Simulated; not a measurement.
# O_i (4-fold void) (−2) in a 72-atom cell of SnO2 (P4_2/mnm), part 2 of 2

One charge state (−2) of a self-interstitial in SnO2 (P4_2/mnm), run in a cell of 72 host atoms with 1 O put in.

Plane-wave PAW DFT, r2SCAN; relaxation and single points of a defect supercell at fixed charge in a uniform background.

So far: The starting structure; Relaxing the atoms, r2SCAN.

## 2. Relaxing the atoms, r2SCAN (continued)

Level of this step: plane-wave PAW DFT, r2SCAN; relaxation of all atoms of a defect supercell at fixed charge in a uniform background; PAW set soft_1.

Relaxation path:

| step | energy less that of the first step (eV) | largest force component (eV/Å) |
| --- | --- | --- |
| 1 | 0.0000 | 4.4145 |
| 2 | -3.6891 | 1.8833 |
| 3 | -5.5981 | 1.6267 |
| 4 | -6.2298 | 0.9635 |
| 5 | -6.5180 | 0.5430 |
| 6 | -6.7464 | 0.5013 |
| 7 | -6.8142 | 0.3202 |
| 8 | -6.8631 | 0.2009 |
| 9 | -6.8728 | 0.1124 |
| 10 | -6.8739 | 0.0255 |
| 11 | -6.8741 | 0.0141 |

The atoms that moved most (Å, from the sites as typed, ahead of the random displacement, the mean shift of all atoms taken out):

| atom | dx | dy | dz | length |
| --- | --- | --- | --- | --- |
| O17 | 0.549 | -0.710 | -0.446 | 1.002 |
| O73 | 0.717 | -0.340 | -0.338 | 0.862 |
| O15 | 0.124 | 0.249 | 0.113 | 0.300 |
| O10 | 0.216 | 0.156 | -0.091 | 0.281 |
| O52 | -0.204 | -0.154 | 0.067 | 0.264 |
| O27 | -0.189 | -0.173 | -0.045 | 0.260 |
| O23 | -0.043 | 0.088 | 0.047 | 0.108 |
| O54 | -0.081 | 0.063 | 0.026 | 0.106 |

The largest force component ends at 0.0141 eV/Å, within the tolerance of 0.02 eV/Å. The energy fell by 6.87 eV, counted from the randomly displaced start.

Neighbours of O73 at the end:

| atom | distance (Å) |
| --- | --- |
| Sn13 | 2.018 |
| O17 | 2.038 |
| Sn14 | 2.126 |
| O15 | 2.419 |
| O52 | 2.543 |
| O54 | 2.651 |
| Sn7 | 2.677 |
| O9 | 2.740 |

## 3. Single point

Defect states can disperse in a cell of this size, so the energy is taken again at a 2×2×2 shifted mesh, on the relaxed structure. This run also reports how far each state near the gap is spread, and the spin density at the nuclei.

The sampling is now a 2×2×2 shifted mesh.

Input file qm2_M2.point/input.yaml:

```yaml
crystal:
  checkpoint: "../qm2_M2.relax.run"
  host: checkpoint
total_charge: -2
basis:
  ecutwfc: 500
  xc_grid: 2
hamiltonian:
  xc: r2scan
  pseudopotentials: { kind: paw, paw: { folder: soft_1 } }
kpoints:
  mp_grid: { grid: [2, 2, 2], shift: [0.5, 0.5, 0.5] }
magnetization:
  spin_polarized: true
  initial_magnetization: 2
  spin_locking: { lock_magnetization: hard }
scf:
  occupations: { method: fermi_dirac, width: 0.01 }
  max_iter: 80
output:
  forces: true
  eigenvalues: true
  charged_corrections:
    epsilon: [4.6, 4.6, 4.91]
    static_epsilon: [13.48, 13.48, 10.42]
    defect_position: [0.0, 0.25, 0.75]
  eigenstates: { localisation: true }
  populations: true
  efg: {}
checkpoint:
  read: "../qm2_M2.relax.run"
  write: "../qm2_M2.point.run"
  compress: false
  write_wavefunctions: false
  write_every: 100000
```

Started as:

```
$ dft run input.yaml --threads 4 --pin off --max-ram 15073MiB --backend cpu --events-out ev --progress --plain --runs-dir out
```

Numbers of over 12 decimals in the logs are rounded to 6 here.

What it wrote:

```text
[...]
crystal.checkpoint: the structure is that of <dir>, a `relax` run, at its step 11: its result, under r2scan at a charge of -2 e; 73 atoms read, 0 with a starting moment; crystal.structure_sha256 for this input is
Sn: output.efg is read without spin–orbit coupling, which moves field gradients at and beside such atoms by some per cent and up to a factor of two; PAW files take it under magnetization.noncollinear and magnetization.spin_orbit
[...]
Crystal: 73 atoms, lattice volume = 869.415 Å³
Basis set: ecut = 500 eV, 22119 PW (Γ), exchange–correlation on 144×144×144 points (8 copies of the dense FFT grid, shifted against one another)
Bands: 390, of which v1, the nominal top of the filled ones, is band 316 counted from 1 (315 counted from 0)
Symmetry: 1 space group operations
[...]
k-points: 4 of 8 (time reversal used)
[...]
Stability of the state it starts from, as read at its close in the collinear treatment: not read, because the mixer in use, unlike msr1, does not test its closes by its own steps (another_mixer); its run was given moments
Starting moments: Σ|m| = 2 μB on 73 of 73 sites; this step starts from the density that it was given
[...]
SCF iter   8: F=-172771.021042 eV  HF=-172771.021042 eV  |F-HF|=2.56e-8  |Δ(HF+E_count)|=   9.92e-9  Δρ=1.19e-6 (↑9.64e-7 ↓1.19e-6)  dr2=1.86e-8  dr2_τ=4.58e-10  dr2_m=9.28e-10  M=2.000 μB ∫|m|=2.163 μB  ethr=1.58e-11  ⟨swp⟩=6.0  Hψ=8618  notcnv=0
SCF 1 converged in 8 iterations: F = -172771.021042 eV  dr2 = 1.86e-8
[...]
this state was not tested for a lower state beside it, because the mixer in use, unlike msr1, does not test its closes by its own steps (another_mixer; see scf.mixing.algorithm and scf.lower_state_search)
SCF converged after 8 iterations
Magnetization: 2.0000 μB (317.0000 up, 315.0000 down)
Absolute magnetization: 2.1483 μB (∫|ρ↑−ρ↓|, with the PAW one-centre terms)
[...]
Per-site moments (μB) at R_I (Å): [(0.00686964, 0.845169), (0.00689219, 0.841923), (0.0079854, 0.850577), [... 70 left out ...]
Free energy (F): -172771.021042 eV
[...]
Internal energy: -172771.021042 eV  (E = F + TS)
E sigma→0 (E₀):  -172771.021042 eV
Fermi energy:    11.871007 (↑ 12.634491, ↓ 10.552670) eV
[...]
--- Forces (eV/Å), atoms counted from 1 ---
  atom   1  Sn    -0.00321042    -0.00286362     0.00349930
  atom   2  Sn    -0.00080287     0.00160366     0.00103381
  [... 10 atoms left out ...]
  atom  13  Sn     0.01216065    -0.00073419    -0.00051913
  atom  14  Sn    -0.00263924    -0.00773099    -0.00380606
  atom  15  O      0.00521524    -0.00867120     0.00156384
  [... 1 atom left out ...]
  atom  17  O     -0.00479843     0.00930332     0.00538734
  [... 14 atoms left out ...]
  atom  32  Sn    -0.00746032     0.00838585    -0.01341411
  [... 13 atoms left out ...]
  atom  46  O     -0.00455824     0.00983952     0.00263480
  [... 2 atoms left out ...]
  atom  49  Sn    -0.00416503    -0.00162673     0.00078432
  [... 2 atoms left out ...]
  atom  52  O     -0.00543651     0.00495964    -0.00330072
  [... 1 atom left out ...]
  atom  54  O     -0.00225021    -0.00949165    -0.02041559
  [... 18 atoms left out ...]
  atom  73  O      0.01571533    -0.00928664     0.00835225
  max |Σ_I F_I| component: 2.49e-3 eV/Å
--- PAW observables at the nuclei: V_zz in 10²¹ V/m², potentials from the cell's mean, atoms counted from 1 ---
  [... 24 lines on atoms farther from the defect left out ...]
  atom  13  Sn V_zz =    -7.865562   η = 0.9334   by run symmetry: allowed
            electrostatic potential = -8175.267450 V   contact ρ = 1310756.471114 e/Å³   contact ρ_s (e/Å³): all electrons +3.807854, valence +3.736950
  atom  14  Sn V_zz =    +4.364813   η = 0.1480   by run symmetry: allowed
[...]
atom  15  O  V_zz =    -9.680583   η = 0.1061   by run symmetry: allowed
[...]
atom  17  O  V_zz =    -8.803817   η = 0.7686   by run symmetry: allowed
[...]
atom  32  Sn V_zz =    +7.357537   η = 0.5297   by run symmetry: allowed
[...]
atom  46  O  V_zz =   -10.425056   η = 0.1659   by run symmetry: allowed
[...]
atom  49  Sn V_zz =    +6.268309   η = 0.3983   by run symmetry: allowed
[...]
atom  52  O  V_zz =   -10.637015   η = 0.3450   by run symmetry: allowed
[...]
atom  54  O  V_zz =   -10.991387   η = 0.1319   by run symmetry: allowed
[...]
atom  73  O  V_zz =    -8.736276   η = 0.7730   by run symmetry: allowed
[...]
F Makov-Payne    = n/a  (the rows are of the electrons' constant alone; dft place-levels tells what screens the charge)
[...]
--- Band table (eV; the first three rows and the last of 8) ---
[...]
[... further k-points left out ...]
--- Löwdin populations: 73 sites ---
  site symbol       q [e]    m [muB]
     0     Sn     12.1785     0.0225
     1     Sn     12.1793     0.0229
  [... 10 atoms left out ...]
    12     Sn     12.1868     0.0062
    13     Sn     12.1932     0.0039
    14      O      6.8648     0.0296
  [... 1 atom left out ...]
    16      O      6.6986     0.5196
  [... 14 atoms left out ...]
    31     Sn     12.1853     0.0245
  [... 13 atoms left out ...]
    45      O      6.8696     0.0044
  [... 2 atoms left out ...]
    48     Sn     12.1857     0.0241
  [... 2 atoms left out ...]
    51      O      6.8662     0.0129
  [... 1 atom left out ...]
    53      O      6.8598     0.0200
  [... 18 atoms left out ...]
    72      O      6.6989     0.5187
  spilling = 0.005111 (of n_electrons = 632.000000)
```

Run time: 5.9 min. Hardware: 4 threads of Arm Neoverse V2, shared host; peak memory 8.1 GiB.

The column dr2 measures how far the density is from self-consistency, as an energy; F and HF (Harris–Foulkes) agree once it is small.

Under r2SCAN at a 2×2×2 shifted mesh the largest force component on this structure is 0.02 eV/Å.

States next to the filling edge at the first k-point, on the run's own zero (eigenstates.tsv). The participation number counts the atoms that a state is spread over, of 73; bands count from 0.

| spin | band | energy (eV) | occupation | participation | largest share on | share |
| --- | --- | --- | --- | --- | --- | --- |
| down | 309 | 8.579 | 1.00 | 28.7 | O36 | 0.08 |
| down | 310 | 8.591 | 1.00 | 20.7 | O73 | 0.13 |
| down | 311 | 8.731 | 1.00 | 16.1 | O15 | 0.16 |
| down | 312 | 8.851 | 1.00 | 41.4 | O10 | 0.06 |
| down | 313 | 9.209 | 1.00 | 4.7 | O73 | 0.37 |
| down | 314 | 9.238 | 1.00 | 5.1 | O17 | 0.35 |
| down | 315 | 11.943 | 0.00 | 70.3 | Sn31 | 0.02 |
| down | 316 | 12.101 | 0.00 | 2.9 | O73 | 0.42 |
| down | 317 | 13.470 | 0.00 | 51.3 | Sn50 | 0.04 |
| down | 318 | 13.489 | 0.00 | 50.0 | Sn68 | 0.04 |
| down | 319 | 13.678 | 0.00 | 69.2 | Sn56 | 0.02 |
| up | 311 | 8.620 | 1.00 | 22.5 | O15 | 0.12 |
| up | 312 | 8.794 | 1.00 | 38.6 | O17 | 0.06 |
| up | 313 | 8.935 | 1.00 | 6.7 | O73 | 0.27 |
| up | 314 | 9.023 | 1.00 | 10.2 | O27 | 0.20 |
| up | 315 | 9.764 | 1.00 | 3.4 | O17 | 0.38 |
| up | 316 | 11.883 | 1.00 | 70.0 | Sn43 | 0.02 |
| up | 317 | 13.399 | 0.00 | 51.0 | Sn32 | 0.04 |
| up | 318 | 13.419 | 0.00 | 50.4 | Sn68 | 0.04 |
| up | 319 | 13.617 | 0.00 | 69.9 | Sn19 | 0.02 |
| up | 320 | 14.142 | 0.00 | 61.0 | Sn31 | 0.03 |
| up | 321 | 14.464 | 0.00 | 59.5 | Sn68 | 0.04 |

Under r2SCAN at the first k-point of a 2×2×2 shifted mesh, the highest filled state is spin up, spread over 70 of 73 atoms, and the lowest empty one, 0.06 eV above it, is spin down, spread over 70 of 73 atoms.

Valence electrons by atom (Löwdin), nearest atoms first, with the excess over far atoms of the same element, which can also hold differences between inequivalent host sites (the log counts sites from 0):

| atom | distance from the centre (Å) | electrons | excess |
| --- | --- | --- | --- |
| O73 | 0.86 | 6.699 | -0.175 |
| O54 | 1.98 | 6.860 | -0.014 |
| O52 | 2.15 | 6.866 | -0.007 |
| O15 | 2.20 | 6.865 | -0.009 |
| Sn14 | 2.44 | 12.193 | 0.010 |
| Sn32 | 2.46 | 12.185 | 0.003 |
| Sn13 | 2.47 | 12.187 | 0.004 |
| Sn49 | 2.53 | 12.186 | 0.003 |

The largest moments in the atoms' spheres: O17 0.47, O73 0.47, O15 0.03, O10 0.03, O54 0.02, O36 0.02 μB.

Contact couplings A = (2/3) μ0 ge μB gN μN ρs / (2S h), for each element's most abundant magnetic isotope:

| atom | isotope | distance from the centre (Å) | contact spin density (e/Å³) | A (MHz) |
| --- | --- | --- | --- | --- |
| Sn68 | 119Sn | 5.36 | 6.29 | -781.7 |
| Sn43 | 119Sn | 3.39 | 5.83 | -724.3 |
| Sn31 | 119Sn | 5.37 | 5.83 | -723.6 |
| Sn50 | 119Sn | 5.31 | 5.82 | -722.5 |
| Sn32 | 119Sn | 2.46 | 5.82 | -722.3 |
| Sn56 | 119Sn | 5.83 | 5.78 | -718.1 |
| Sn62 | 119Sn | 6.63 | 5.77 | -716.9 |
| Sn67 | 119Sn | 5.35 | 5.52 | -685.8 |
| Sn61 | 119Sn | 5.81 | 5.51 | -684.8 |
| Sn49 | 119Sn | 2.53 | 5.42 | -672.8 |

From the caveats of place-levels on the r2SCAN run of this state at a 2×2×2 shifted mesh, each cut to its opening words:

- charge −2 (2 μB): it parts from the run at its places by a charge that spreads by about 2 Å along one vector (1.6 Å or more is wide), by the spins about the atoms, where the [...]
- charge −2 (2 μB): its alignment with the host at atomic sites is doubtful: the mean over the far sites moves by -0.0590 eV from their farther parts to their nearer, more than [...]
- charge −2 (2 μB): its displacements don't fall off away from the defect: farther atoms stand 0.033 Å off the host's places
- charge −2 (2 μB): its moments are held at its close (magnetization.spin_locking), by a field of 0.014 eV a Bohr magneton, and its energy and levels are of the state that this [...]
- charge −2 (2 μB): flagged: stability check not made

## 4. Summary of results

```
charge                                                                 : −2
total moment                                                           : 2.00 μB, locked in the input
energy over the lowest state of this charge, uncorrected               : 0.97 eV
energy gained in the first finished relaxation of this state as set up : 6.87 eV, from the start as set up
largest displacement from the places given at the start                : 1.00 Å
neighbours of O73                                                      : Sn 2.02, O 2.04, Sn 2.13, O 2.42, O 2.54, O 2.65, Sn 2.68 Å
highest filled state at the first k-point                              : spin up, spread over 70 of 73 atoms
lowest empty state at the first k-point                                : 0.06 eV above it, spin down, spread over 70 of 73 atoms
largest moment in an atom's sphere                                     : 0.47 μB on O17; 1 other comes within a tenth of that
largest contact hyperfine coupling                                     : -782 MHz (119Sn, Sn68)
```

In words: At charge −2 the cell relaxes by 6.87 eV from its start (a figure that depends in part on that start) in its first finished relaxation; after the last one (r2SCAN) atoms stand up to 1.00 Å from the places given at the start; at the first k-point the highest filled state is spread over 70 of 73 atoms and the lowest empty one lies 0.06 eV above it. place-levels (r2SCAN) holds charge −2 at 0 μB (lowest) and 2 μB (0.85 eV over the lowest), and puts (−1/−2) at 2.30 eV (no change of the lowest state) above the valence top, with a gap of 1.80 eV. Another run of this charge, with another spin or start, lies 0.97 eV lower under r2SCAN at a 2×2×2 shifted mesh, so this is not the ground state. The energy fell by 6.874 eV from the randomly displaced start; against the sites as typed, O17 ends farthest off, by 1.00 Å, once the mean shift is taken out. O73 ends 0.86 Å from where it was put, so the defect's name tells the start alone. Keep in mind: r2SCAN makes the gap too small and tends to spread out bound carriers; spin–orbit coupling, which can matter with heavy atoms, is left out.

[Logs are printed without paths, hosts, clocks, repeated set-up lines and the standing remarks that a program may print on its own settings, such as how far it seeks lower states.]

[Hosts, paths, dates, database ids (printed as entryN), source tags and the programs' standing remarks are cut or masked in the printed files.]

[A defect's name tells the site on which it was built; relaxed atoms can leave that site.]

[For some hosts the program warned that the k-mesh of the response run may be too coarse for force constants and the static dielectric constant; such warnings are not shown here.]
